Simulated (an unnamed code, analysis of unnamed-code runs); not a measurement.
# F centre in CaF2: optical absorption band against experiment, part 2 of 2

Aim: the optical absorption band of the F centre in CaF2, to be set beside the measurement. Set-up: PBE, 96-site cell, measured lattice, 420 eV, k: the zone centre alone. The model is a cell of 96 host atoms with 1 F taken out. The excitation energy is a difference of total energies with one electron moved up within one spin channel. The measured lattice removes the functional's error in the volume.

unnamed code; PBE, 96-site cell, measured lattice, 420 eV, k: the zone centre alone.

So far, integral of the absolute spin density (μB): step 2 (relaxation, charge 0) 1.01.

### Step 3. Ground state

Both spins' levels are needed to pick the two between which the electron moves, so the ground state is solved with empty bands.

This step: plane-wave PAW DFT, PBE; single point of a defect supercell.

ground/input.yaml

```yaml
crystal:
  lattice:
    - [10.924, 0.0, 0.0]
    - [0.0, 10.924, 0.0]
    - [0.0, 0.0, 10.924]
  atoms:
    - { symbol: Ca, position: [4.1742e-05, 4.1742e-05, 4.1742e-05] }
    - { symbol: Ca, position: [0.000446755, 0.250049317, 0.250049317] }
[... 3 atom lines left out ...]
    - { symbol: F, position: [0.12761228, 0.375, 0.375] }
    - { symbol: F, position: [0.375, 0.12761228, 0.375] }
    - { symbol: F, position: [0.375, 0.375, 0.12761228] }
[... 2 atom lines left out ...]
    - { symbol: F, position: [0.375458293, 0.124613672, 0.124613672] }
[... 3 atom lines left out ...]
    - { symbol: Ca, position: [0.248566812, 0.248566812, 0.501433188] }
[... 3 atom lines left out ...]
    - { symbol: F, position: [0.375, 0.375, 0.62238772] }
[... 1 atom line left out ...]
    - { symbol: F, position: [0.124613672, 0.374541707, 0.625386328] }
[... 4 atom lines left out ...]
    - { symbol: Ca, position: [0.248566812, 0.501433188, 0.248566812] }
[... 3 atom lines left out ...]
    - { symbol: F, position: [0.375, 0.62238772, 0.375] }
[... 18 atom lines left out ...]
    - { symbol: Ca, position: [0.501433188, 0.248566812, 0.248566812] }
[... 3 atom lines left out ...]
    - { symbol: F, position: [0.62238772, 0.375, 0.375] }
[... 30 atom lines left out ...]
    - { symbol: Ca, position: [0.501433188, 0.501433188, 0.501433188] }
[... 10 atom lines left out ...]
    - { symbol: F, position: [0.875, 0.875, 0.875] }
basis:
  ecutwfc: 420
  xc_grid: 2
hamiltonian:
  xc: pbe
kpoints:
  mp_grid: { grid: [1, 1, 1] }
magnetization:
  spin_polarized: true
  initial_magnetization: 1
  spin_locking: { lock_magnetization: hard }
scf:
  occupations: { method: fermi_dirac, width: 0.01 }
  max_iter: 120
  n_extra_bands: 30
  lower_state_search: "off"
output:
  forces: true
  eigenvalues: true
  eigenstates: { localisation: true }
checkpoint:
  read: "../relax.run"
  write: "../ground.run"
  compress: false
  write_wavefunctions: true
  write_every: 100000
```

Launch:

```
$ dft run input.yaml --threads 2 --pin off --max-ram 4710MiB --backend cpu --events-out ev --progress --plain --runs-dir out
```

Numbers of over 12 decimals in the logs are rounded to 6 here.

The log of the run:

```text
[...]
Warning: the band count 411 (scf.n_extra_bands) hosts the net moment |M| = 1.0000 μB (N_el = 761) but caps the reachable moment at 2·n_bands − N_el = 61.0000 μB, below the 476 bands that the automatic rule leaves for it — a moment growing past the seed, or [...]
[...]
Crystal: 95 atoms, lattice volume = 1303.602 Å³
Basis set: ecut = 420 eV, 25533 PW (Γ), exchange–correlation on 150×150×150 points (8 copies of the dense FFT grid, shifted against one another)
Bands: 411, of which v1, the nominal top of the filled ones, is band 381 counted from 1 (380 counted from 0)
Symmetry: 24 space group operations
[...]
k-points: 1
[...]
Starting moments: Σ|m| = 1 μB on 95 of 95 sites; this step starts from the density that it was given
[...]
--- Forces (eV/Å), atoms counted from 1 ---
  atom   1  Ca    -0.00062203    -0.00062203    -0.00062203
  atom   2  Ca    -0.00637394    -0.00568351    -0.00568351
  [... 3 atoms left out ...]
  atom   6  F      0.00894650     0.00000000     0.00000000
  atom   7  F     -0.00000000     0.00894650    -0.00000000
  atom   8  F     -0.00000000     0.00000000     0.00894650
  [... 6 atoms left out ...]
  atom  15  Ca     0.01338390     0.01338390    -0.01338390
  [... 3 atoms left out ...]
  atom  19  F     -0.00000000     0.00000000    -0.00894650
  [... 6 atoms left out ...]
  atom  26  Ca     0.01338390    -0.01338390     0.01338390
  [... 3 atoms left out ...]
  atom  30  F     -0.00000000    -0.00894650    -0.00000000
  [... 18 atoms left out ...]
  atom  49  Ca    -0.01338390     0.01338390     0.01338390
  [... 3 atoms left out ...]
  atom  53  F     -0.00894650     0.00000000     0.00000000
  [... 30 atoms left out ...]
  atom  84  Ca    -0.01338390    -0.01338390    -0.01338390
  [... 11 atoms left out ...]
  max |Σ_I F_I| component: 7.37e-18 eV/Å
--- Band table (eV) ---
[...]
[key lines of the parts left out:]
SCF converged after 2 iterations
Magnetization: 1.0000 μB (381.0000 up, 380.0000 down)
Free energy (F): -109261.497185 eV
Fermi energy:    9.402983 (↑ 9.800477, ↓ 6.603511) eV
```

It took 41 s on 2 threads of Arm Neoverse V1, shared host; peak memory 2.8 GiB; 80 s of CPU time.

This step gave:

- free energy: -109261.4972 eV
- total moment: 1 μB
- integral of the absolute spin density: 1.012 μB
- spin contamination: 4.70e-4

From eigenstates.tsv, first k-point; energies on the run's zero. The participation number counts the atoms that a state is spread over, of 95; bands count from 0.

```
spin  band  energy (eV)  occupation  participation  largest share on  share
down   374        3.177        1.00           48.9               F41   0.02
down   375        3.177        1.00           49.5               F66   0.03
down   376        3.177        1.00           49.5               F23   0.03
down   377        3.256        1.00           59.8               F94   0.02
down   378        3.256        1.00           59.8               F20   0.02
down   379        3.256        1.00           59.8               F82   0.02
down   380        9.940        0.00           17.4              Ca15   0.10
down   381       10.895        0.00           61.5              Ca15   0.05
down   382       11.341        0.00           53.3              Ca49   0.06
down   383       11.341        0.00           53.4              Ca49   0.06
down   384       11.341        0.00           50.8              Ca84   0.05
  up   375        3.176        1.00           50.0               F35   0.03
  up   376        3.176        1.00           49.9               F59   0.03
  up   377        3.254        1.00           59.3               F33   0.02
  up   378        3.254        1.00           59.3               F45   0.02
  up   379        3.254        1.00           59.3               F89   0.02
  up   380        8.866        1.00           10.1              Ca15   0.14
  up   381       10.735        0.00           89.5              Ca15   0.02
  up   382       11.263        0.00           30.2              Ca84   0.09
  up   383       11.263        0.00           28.3              Ca49   0.09
  up   384       11.263        0.00           29.5              Ca84   0.09
  up   385       11.545        0.00           50.7              Ca62   0.05
```

Under PBE at the zone centre alone, the highest filled state is spin up, spread over 10 of 95 atoms, and the lowest empty one, 1.07 eV above it, is spin down, spread over 17 of 95 atoms.

The atoms' spheres hold 0.21 of the 1 μB, none over 0.03 μB.

### Step 4. Excited state at the ground state's structure

One electron is moved to the upper level and held there by its overlap; at the ground state's structure the energy difference is the vertical absorption.

This step: plane-wave PAW DFT, PBE; single point of a defect supercell.

excited/input.yaml, as its differences from ground/input.yaml of step 3:

```diff
@@ -44,4 +44,9 @@
 scf:
-  occupations: { method: fermi_dirac, width: 0.01 }
-  max_iter: 120
+  occupations:
+    method: fermi_dirac
+    width: 0.01
+    excite:
+      from: { channel: up, k: 0, band: v1, track: overlap }
+      to: { channel: up, k: 0, band: [c2, c4], track: overlap }
+  max_iter: 150
   n_extra_bands: 30
@@ -50,7 +55,5 @@
   forces: true
-  eigenvalues: true
-  eigenstates: { localisation: true }
 checkpoint:
-  read: "../relax.run"
-  write: "../ground.run"
+  read: "../ground.run"
+  write: "../excited.run"
   compress: false
```

The log of the run:

```text
[...]
Crystal: 95 atoms, lattice volume = 1303.602 Å³
Basis set: ecut = 420 eV, 25533 PW (Γ), exchange–correlation on 150×150×150 points (8 copies of the dense FFT grid, shifted against one another)
Bands: 411, of which v1, the nominal top of the filled ones, is band 381 counted from 1 (380 counted from 0)
Symmetry: 24 space group operations
[...]
k-points: 1
Excitation: hole v1 ↑ at k 0, (0, 0, 0); particle c2 to c4 ↑ at k 0, (0, 0, 0); 1.000000e0 electrons a cell; the bands as a deck names them, k counted from 0 among the points solved; in brackets its point in fractional reciprocal coordinates
[...]
iter 1 solved again at ethr=1.08e-12 eV; its pass at ethr=3.10e-3 eV (dr2=8.25e-9 eV) is discarded
[...]
--- Forces (eV/Å), atoms counted from 1 ---
  atom   1  Ca     0.00402755     0.00402755     0.00402755
  atom   2  Ca     0.00647095    -0.05915014    -0.05915014
  [... 3 atoms left out ...]
  atom   6  F      0.33857057     0.00000000     0.00000000
  atom   7  F     -0.00000000     0.33857057    -0.00000000
  atom   8  F     -0.00000000     0.00000000     0.33857057
  [... 6 atoms left out ...]
  atom  15  Ca    -0.37595221    -0.37595221     0.37595221
  [... 3 atoms left out ...]
  atom  19  F     -0.00000000     0.00000000    -0.33857057
  [... 6 atoms left out ...]
  atom  26  Ca    -0.37595221     0.37595221    -0.37595221
  [... 3 atoms left out ...]
  atom  30  F     -0.00000000    -0.33857057    -0.00000000
  [... 18 atoms left out ...]
  atom  49  Ca     0.37595221    -0.37595221    -0.37595221
  [... 3 atoms left out ...]
  atom  53  F     -0.33857057     0.00000000     0.00000000
  [... 30 atoms left out ...]
  atom  84  Ca     0.37595221     0.37595221     0.37595221
  [... 11 atoms left out ...]
  max |Σ_I F_I| component: 1.33e-16 eV/Å
--- Band table (eV) ---
[...]
[key lines of the parts left out:]
Converged-ψ floor refinement (derivative, response, wavefunction or occupation consumer): ⟨swp⟩=1.5  Hψ=1647  notcnv=0
SCF converged after 13 iterations
Magnetization: 1.0000 μB (381.0000 up, 380.0000 down)
Free energy (F): -109258.994411 eV
Fermi energy:    6.171257 (↑ 7.038715, ↓ 6.168248) eV  (of the remaining states, beside the excitation)
```

The job ended after 1.8 min (2 threads; peak memory 2.8 GiB).

This step gave:

- free energy: -109258.9944 eV
- total moment: 1 μB
- integral of the absolute spin density: 1.004 μB
- spin contamination: 5.53e-4

### Step 5. Outcome

```yaml
difference_of_the_two_kohn_sham_levels: 2.40 eV
vertical_absorption_energy: 2.50 eV
time_of_the_whole_chain: 6.2 min on 2 threads
```

In words: Vertical absorption energy: computed 2.50 eV, measured 3.3 eV; 0.80 eV below the measurement. The excited 2p-like state of an F centre is diffuse and lies near the conduction band, so small cells and semilocal functionals mix it with band states. The measured peak is a vertical transition broadened by phonons.

[Logs are printed without paths, hosts, clocks, repeated set-up lines and the standing remarks that a program may print on its own settings, such as how far it seeks lower states.]

[Hosts, paths, dates, database ids (printed as entryN), source tags and the programs' standing remarks are cut or masked in the printed files.]

[For some hosts the program warned that the k-mesh of the response run may be too coarse for force constants and the static dielectric constant; such warnings are not shown here.]
